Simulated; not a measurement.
# Heat capacity, zero-point energy and entropy of TiB₂ from moments of its phonon spectrum

## Problem

Titanium diboride is a hard, metallic ceramic used at high temperature. Its hexagonal structure (P6/mmm) stacks honeycomb sheets of light boron between layers of much heavier titanium. Heat-flow estimates need its heat capacity, and the energies and free energies of its reactions need its zero-point energy and entropy. A full phonon spectrum gives all three, but often only a Debye temperature or a few average frequencies are at hand.

The averages below come from a computed harmonic spectrum at the static volume. Θ₂ is the Debye temperature whose spectrum has the same mean square frequency as the computed one.

| quantity | symbol | value | unit | origin |
| --- | --- | --- | --- | --- |
| Debye temperature that reproduces the mean square frequency of the computed spectrum | Θ_2 | 1091 | K | computed [1] |
| geometric mean frequency of the spectrum | ν~_log | 500.9 | cm⁻¹ | computed [1] |
| temperature for the heat capacity | T | 450 | K | chosen condition |
| temperature for the entropy | T' | 1000 | K | chosen condition |
| arithmetic mean frequency of the spectrum | ⟨ν~⟩ | 546.7 | cm⁻¹ | computed [1] |
| highest frequency of the spectrum | ν~_max | 907.4 | cm⁻¹ | computed [1] |

[1] Computed: unnamed code, DFT PBE, scalar-relativistic, plane waves, PAW; PAW set soft_1.

Constants: R = 8.3145 J/(mol K); k_B = 8.6173×10⁻⁵ eV/K; hc/k_B = 1.4388 K per cm⁻¹.

The phonons were calculated with these settings:

The runs behind the computed values (settings):

| task | program | k mesh | q mesh or supercell | cutoff | occupations | volume an atom (Å³) | gap on the mesh (eV) |
| --- | --- | --- | --- | --- | --- | --- | --- |
| phonons by linear response | unnamed code | 18×18×16 | 6×6×4 | 420 eV | methfessel-paxton 0.2 eV | 8.5560 | none |

Only vibrations are counted, and molar quantities refer to a mole of atoms; a mole of TiB₂ has three times as much.

1. Find the heat capacity at 450 K from Θ₂, once with a Debye spectrum and once with a single Einstein frequency of the same mean square.
2. Find the zero-point energy per atom from Θ₂ and the Debye shape.
3. Find the entropy at 1000 K from the geometric mean frequency and Θ₂, and the Debye temperature that would suit the entropy.
4. Compare the results with sums over the full spectrum. Can one parameter serve all three quantities?

## From one mode to moments

A harmonic mode of frequency ω, with x = ħω/k_BT, has the free energy

F = k_BT ln[2 sinh(x/2)].

From S = −∂F/∂T and C = T ∂S/∂T follows

C = k_B x² eˣ/(eˣ − 1)².

For x < 2π both quantities can be expanded:

S/k_B = 1 − ln x + x²/24 − x⁴/960 + …

C/k_B = 1 − x²/12 + x⁴/240 − …

A crystal has three modes per atom, so each power of x is replaced by its average over the spectrum and k_B by 3R. The mean square frequency thus fixes the first quantum correction to the Dulong–Petit value 3R, whatever the shape of the spectrum. The shape enters the heat capacity through the higher terms.

The Debye approximation takes g(ω) ∝ ω² up to a cut-off ω_D = k_BΘ/ħ. Its averages are

⟨ω²⟩ = (3/5) ω_D², ⟨ω⟩ = (3/4) ω_D, ⟨ln(ω/ω_D)⟩ = −1/3.

## Heat capacity at 450 K

Integrating the mode formula over the Debye spectrum gives

C_D = 9R I/x_D³, I = ∫₀^x_D t⁴eᵗ/(eᵗ − 1)² dt,

x_D = Θ₂/T = 1091 K / 450 K = 2.424.

The integral is found by Simpson's rule with eight intervals of width 0.3030.

Integrand t⁴eᵗ/(eᵗ − 1)² at 9 even points from 0 to the upper limit (arithmetic):

| t | integrand | Simpson weight |
| --- | --- | --- |
| 0 | 0 | 1 |
| 0.3030 | 0.09111 | 4 |
| 0.6060 | 0.3562 | 2 |
| 0.9090 | 0.7717 | 4 |
| 1.212 | 1.302 | 2 |
| 1.515 | 1.902 | 4 |
| 1.818 | 2.528 | 2 |
| 2.121 | 3.133 | 4 |
| 2.424 | 3.681 | 1 |

I = (0.3030/3) × [0 + 4 × (0.09111 + 0.7717 + 1.902 + 3.133) + 2 × (0.3562 + 1.302 + 2.528) + 3.681] = 3.600

C_D = 9 × 8.3145 J/(mol K) × 3.600 / 2.424³ = 18.91 J/(mol K)

The Einstein model puts all modes at the root mean square frequency:

x_E = √(3/5) x_D = √0.6 × 2.424 = 1.878

C_E = 3R x_E² e^x_E/(e^x_E − 1)²

C_E = 3 × 8.3145 J/(mol K) × 1.878² × 6.540 / 5.540² = 18.74 J/(mol K)

This second value is a lower bound. The mode formula can be written as the product

C/k_B = ∏ₙ (1 + x²/4π²n²)⁻², n = 1, 2, 3, …

The logarithm of every factor is convex in x², and so C itself is convex in x². At a given mean of x², any spread of the frequencies therefore raises the heat capacity.

## Zero-point energy

Each mode contributes ħω/2, so an atom has (3/2)ħ⟨ω⟩ exactly. The approximation lies in taking ⟨ω⟩ from the Debye shape:

Z = (9/8) k_BΘ₂

Z = (9/8) × 8.6173×10⁻⁵ eV/K × 1091 K × 10³ meV/eV = 105.8 meV

The corresponding cut-off, as a wavenumber, is

ν̃_D = Θ₂/(hc/k_B) = 1091 K / (1.4388 K per cm⁻¹) = 758.3 cm⁻¹.

## Entropy at 1000 K

Here the series is cut after the second moment, and no shape is assumed:

S = 3R[1 + ln(k_BT′/ħω_log) + ⟨x²⟩/24]

The last term follows from Θ₂:

⟨x²⟩/24 = 0.6 × (1091/1000)²/24 = 0.02976

S = 3 × 8.3145 J/(mol K) × [1 + ln(1000/(1.4388 × 500.9)) + 0.02976] = 33.86 J/(mol K)

This estimate uses two moments. A Debye spectrum has the same geometric mean frequency, and hence the same leading entropy, if its temperature is

Θ₀ = e^(1/3) ħω_log/k_B = e^(1/3) × 1.4388 K per cm⁻¹ × 500.9 cm⁻¹ = 1006 K.

## The width of the spectrum decides

The references are sums over the full harmonic spectrum from which the moments were taken. The comparison therefore tests the treatment of the spectrum's shape, not the density functional.

| quantity | estimate | reference | unit | estimate less reference |
| --- | --- | --- | --- | --- |
| Debye heat capacity at 450 K, against the sum over the full harmonic spectrum | 18.91 | 19.16 (a) | J/(mol K) | −0.25 (−1.3 %) |
| Einstein heat capacity at 450 K, against the sum over the full harmonic spectrum | 18.74 | 19.16 (a) | J/(mol K) | −0.42 (−2.2 %) |
| zero-point energy an atom, against the sum over the full harmonic spectrum | 105.8 | 101.7 (a) | meV | +4.1 (+4.0 %) |
| entropy at 1000 K, against the sum over the full harmonic spectrum | 33.86 | 33.84 (a) | J/(mol K) | +0.020 (+0.1 %) |

(a) Full calculation, as in [1].

The zero-point miss is fully explained. The computed spectrum has ⟨ν̃⟩/ν̃_D = 546.7/758.3 ≈ 0.72, where the Debye shape has 0.75, which is 4 % more. At a fixed mean square, a lower mean implies a larger variance: in units of ν̃_D² it is 0.6 − 0.72², or about 0.08, against about 0.04 for Debye. The real spectrum also reaches 907.4 cm⁻¹, well beyond the Debye cut-off. In the full calculation a gap near 400 cm⁻¹ separates the lower branches from the upper ones, and the highest modes at the zone centre are motions of boron alone within its stiff sheets.

The same width accounts for the heat capacities. Both models give too low a value, and the Einstein model, which has no spread, misses by more. The Debye spread adds 0.17 J/(mol K) to the Einstein value, while the full spectrum adds 0.42 J/(mol K).

The small excess in the entropy comes from cutting the series. The next term, −3R⟨x⁴⟩/960, is about −0.02 J/(mol K) if ⟨x⁴⟩ is estimated from the Debye shape.

One parameter does not serve all three quantities equally well. Θ₂ gives the heat capacity at 450 K to about 1 % and the zero-point energy to 4 %. In a Debye entropy at 1000 K it would be too high by 8 % compared with Θ₀, which lowers the result by 3R ln(Θ₂/Θ₀), about 2 J/(mol K) or 6 %. Θ₀ alone would do much better there: its second-moment term is too small by only about 0.1 J/(mol K).

None of these parameters should be carried to low temperature, where the sound velocities set the T³ law and the Einstein heat capacity vanishes exponentially. Nor is the 0.1 % agreement in entropy an accuracy against experiment. A common frequency error of 3 %, plausible for this functional, would shift the entropy by about 0.7 J/(mol K) and the zero-point energy by about 3 meV. A measured heat capacity at constant pressure also contains thermal expansion, anharmonicity and, in this metal, the conduction electrons.

Wall times in the study that this comes from, which may hold more runs than are used here (PBE, TiB2, 3 atoms, cutoff 420 eV), all on 1 × NVIDIA GB200 (shared by up to 2 runs) with 16 threads of Arm Neoverse V2, shared host:

| run | k-mesh | q-mesh | dense mesh | wall time |
| --- | --- | --- | --- | --- |
| cell relaxation | 12×12×10 | – | – | 3.8 s |
| cell relaxation | 12×12×8 | – | – | 4 s |
| DFPT phonons and electron-phonon coupling | 18×18×16 | 6×6×4 | 30×30×24 | 2.5 min |

[Starting structures of one or more of these runs were taken from the Crystallography Open Database.]
